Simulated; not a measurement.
# ScHO2 (Cmc2_1): what size, symmetry and threads cost in G0W0, part 2 of 2

How does the cost of G0W0 grow with the cell? The test case is ScHO2 (Cmc2_1).

G0W0 on r2SCAN, plane waves, PAW. Known limits of the many-body steps: not at the basis limit; coarse k mesh.

So far. Step 6 (4 threads, 4×4×4 mesh): Against the run with 4×4×4 mesh, 89 empty bands, screening to 60 eV, the gap moves by +0.000 eV.

## (7) 8 threads, 4×4×4 mesh

Contents of input.yaml:

```yaml
crystal:
  lattice:
    - [1.62856851, -6.45357057, 0.0]
    - [1.62856851, 6.45357057, 0.0]
    - [0.0, 0.0, 4.03634474]
  atoms:
    - { symbol: Sc, position: [0.324357, 0.675643, 0.74972247] }
    - { symbol: Sc, position: [0.675643, 0.324357, 0.24972247] }
    - { symbol: H, position: [0.98392189, 0.01607811, 0.56696891] }
    - { symbol: H, position: [0.01607811, 0.98392189, 0.06696891] }
    - { symbol: O, position: [0.71489868, 0.28510132, 0.74912098] }
    - { symbol: O, position: [0.28510132, 0.71489868, 0.24912098] }
    - { symbol: O, position: [0.93073331, 0.06926669, 0.74478865] }
    - { symbol: O, position: [0.06926669, 0.93073331, 0.24478865] }
kpoints:
  mp_grid: { grid: [4, 4, 4] }
hamiltonian:
  xc: r2scan
scf:
  occupations: { method: fixed }
gw:
  n_empty_bands: 89
  ecut_chi: 60.0
  qp_bands: [v1, c1]
  qp_kpoints: band_edges
  screening: { model: contour_deformation }
```

On the command line:

```console
dft run input.yaml --threads 8 --pin off --max-ram 36864MiB --backend cpu --events-out ev --progress --plain --runs-dir out
```

Numbers of over 12 decimals in the logs are rounded to 6 here.

Log:

```text
[...]
Crystal: 8 atoms, lattice volume = 84.845 Å³
Basis set: ecut = 500 eV, 2129 PW (Γ), exchange–correlation on 200×200×120 points (64 copies of the dense FFT grid, shifted against one another)
Bands: 32, of which v1, the nominal top of the filled ones, is band 24 counted from 1 (23 counted from 0)
Symmetry: 4 space group operations
[...]
k-points: 21 of 64 (time reversal used)
[...]
3    25     10.2681   -10.9115    -5.2730   -18.3010  0.7902    12.4485    12.3846  root
[...]
19    24      4.5611   -25.8192     4.5558   -20.9592  0.7764     4.2558     4.2569  root
    19    25     10.0244   -10.0234    -5.1115   -17.1169  0.7963    12.0597    12.0064  root
    20    24      4.5496   -25.9396     4.5969   -20.9835  0.7789     4.1889     4.1904  root
    20    25     10.1469   -10.0953    -5.4414   -17.6313  0.7919    12.3052    12.2415  root
[key lines of the parts left out:]
SCF converged after 8 iterations
Free energy (F): -6599.507667 eV
Fermi energy:    4.996133 eV
```

Elapsed: 22 s, on 8 threads of Arm Neoverse V2, shared host; peak memory 1.1 GiB.

Numbers from this step:

- bands summed: 113
- RPA ε∞ on this mesh (eigenvalues): 2.991, 3.416, 3.559
- plane waves in the screening matrix: 91
- G0W0 gap on the mesh: 6.944 eV
- k of the valence top: -0.5, -0.5, 0
- k of the conduction bottom: -0.5, -0.5, 0
- starting gap on the mesh: 4.980 eV
- least direct G0W0 gap on the computed points: 6.944 eV

Against the run with 4×4×4 mesh, 89 empty bands, screening to 60 eV, the gap moves by +0.000 eV.

## (8) 16 atoms (1×1×2 cells), 4×4×2 mesh

Contents of input.yaml:

```yaml
crystal:
  lattice:
    - [1.62856851, -6.45357057, 0.0]
    - [1.62856851, 6.45357057, 0.0]
    - [0.0, 0.0, 8.07268948]
  atoms:
    - { symbol: Sc, position: [0.324357, 0.675643, 0.374861235] }
    - { symbol: Sc, position: [0.675643, 0.324357, 0.124861235] }
    - { symbol: H, position: [0.98392189, 0.01607811, 0.283484455] }
    - { symbol: H, position: [0.01607811, 0.98392189, 0.033484455] }
    - { symbol: O, position: [0.71489868, 0.28510132, 0.37456049] }
    - { symbol: O, position: [0.28510132, 0.71489868, 0.12456049] }
    - { symbol: O, position: [0.93073331, 0.06926669, 0.372394325] }
    - { symbol: O, position: [0.06926669, 0.93073331, 0.122394325] }
    - { symbol: Sc, position: [0.324357, 0.675643, 0.874861235] }
    - { symbol: Sc, position: [0.675643, 0.324357, 0.624861235] }
    - { symbol: H, position: [0.98392189, 0.01607811, 0.783484455] }
    - { symbol: H, position: [0.01607811, 0.98392189, 0.533484455] }
    - { symbol: O, position: [0.71489868, 0.28510132, 0.87456049] }
    - { symbol: O, position: [0.28510132, 0.71489868, 0.62456049] }
    - { symbol: O, position: [0.93073331, 0.06926669, 0.872394325] }
    - { symbol: O, position: [0.06926669, 0.93073331, 0.622394325] }
kpoints:
  mp_grid: { grid: [4, 4, 2] }
hamiltonian:
  xc: r2scan
scf:
  occupations: { method: fixed }
gw:
  n_empty_bands: 178
  ecut_chi: 60.0
  qp_bands: [v1, c1]
  qp_kpoints: band_edges
  screening: { model: contour_deformation }
```

On the command line:

```console
dft run input.yaml --threads 16 --pin off --max-ram 36864MiB --backend cpu --events-out ev --progress --plain --runs-dir out
```

Log:

```text
[...]
Crystal: 16 atoms, lattice volume = 169.689 Å³
Basis set: ecut = 500 eV, 4247 PW (Γ), exchange–correlation on 200×200×240 points (64 copies of the dense FFT grid, shifted against one another)
Bands: 64, of which v1, the nominal top of the filled ones, is band 48 counted from 1 (47 counted from 0)
Symmetry: 8 space group operations
[...]
k-points: 14 of 32
[...]
3    49     10.5799   -10.9357    -5.4186   -18.5130  0.7866    12.8089    12.7386  root
[...]
12    48      4.9955   -26.6899     4.5801   -22.0106  0.7770     4.8963     4.8964  root
    12    49      9.9757    -9.5791    -4.9559   -16.3992  0.8008    11.8852    11.8399  root
    13    48      4.5611   -25.8192     4.5558   -20.9592  0.7764     4.2558     4.2569  root
    13    49     10.0244   -10.0234    -5.1117   -17.1169  0.7963    12.0595    12.0062  root
[key lines of the parts left out:]
SCF converged after 8 iterations
Free energy (F): -13199.015334 eV
Fermi energy:    4.996158 eV
```

Wall time 40 s (16 threads); peak memory 4.7 GiB; 9.5 min of CPU time.

Numbers from this step:

| Item | Value |
| --- | --- |
| bands summed | 226 |
| RPA ε∞ on this mesh (eigenvalues) | 2.991, 3.416, 3.559 |
| plane waves in the screening matrix | 173 |
| G0W0 gap on the mesh | 6.944 eV |
| k of the valence top | -0.5, -0.5, 0 |
| k of the conduction bottom | -0.5, -0.5, 0 |
| starting gap on the mesh | 4.980 eV |
| least direct G0W0 gap on the computed points | 6.944 eV |

The gap on the mesh goes from 4.98 eV to 6.94 eV, a correction of +1.96 eV. Between the two edge states, bare exchange in place of the xc potential would open the gap by 11.50 eV, and correlation takes back 9.54 eV.

## (9) The runs together

A supercell on the folded mesh samples the same points as the primitive cell, so the gap should stay. Times are wall times on shared hardware, named with each run.

```
                   run   mesh  irreducible k  bands  screening plane waves  threads  gap (eV)     time  CPU time  host memory (GiB)
 8 atoms (1×1×1 cells)  4×4×4             21    113                     91       16     6.944     16 s   3.2 min                1.7
           no symmetry  4×4×4             36    113                     91       16     6.944     40 s   7.8 min                1.8
              1 thread  4×4×4             21    113                     91        1     6.944  2.4 min   2.4 min               0.63
             2 threads  4×4×4             21    113                     91        2     6.944     73 s   2.4 min               0.70
             4 threads  4×4×4             21    113                     91        4     6.944     39 s   2.4 min               0.85
             8 threads  4×4×4             21    113                     91        8     6.944     22 s   2.6 min                1.1
16 atoms (1×1×2 cells)  4×4×2             14    226                    173       16     6.944     40 s   9.5 min                4.7
```

## (10) Summary of results

| Item | Value |
| --- | --- |
| 8 atoms (1×1×1 cells) | 16 s, gap 6.94 eV |
| no symmetry | 40 s, gap 6.94 eV |
| 1 thread | 2.4 min, gap 6.94 eV |
| 2 threads | 73 s, gap 6.94 eV |
| 4 threads | 39 s, gap 6.94 eV |
| 8 threads | 22 s, gap 6.94 eV |
| 16 atoms (1×1×2 cells) | 40 s, gap 6.94 eV |

From 8 to 16 atoms the gap stays within 0.000 eV, while the time grows 2.5-fold. Over the last step it grows as about the power 1.3 of the size; fewer k points offset part of the fourth-power cost of the screening. Without symmetry the mesh holds 36 points in place of 21, the run takes 2.5 times as long and the gap changes by +0.000 eV. Going from 1 to 16 threads speeds the run 8.9-fold, an efficiency of about 56 %. The host was shared, so single times are good to a factor of about two.

[Paths, hosts, dates, memory and timing lines, banners, echoed tables and standing remarks are left out of the program output.]

[Logs are printed without paths, hosts, clocks, repeated set-up lines and the standing remarks that a program may print on its own settings, such as how far it seeks lower states.]

[Runs of the session that timed out or met a known fault of the program may be left out.]

[Cells called generated may have been cut or substituted from an entry of the Crystallography Open Database or the Materials Project.]

[Hosts, paths, dates, database ids (printed as entryN), source tags and the programs' standing remarks are cut or masked in the printed files.]
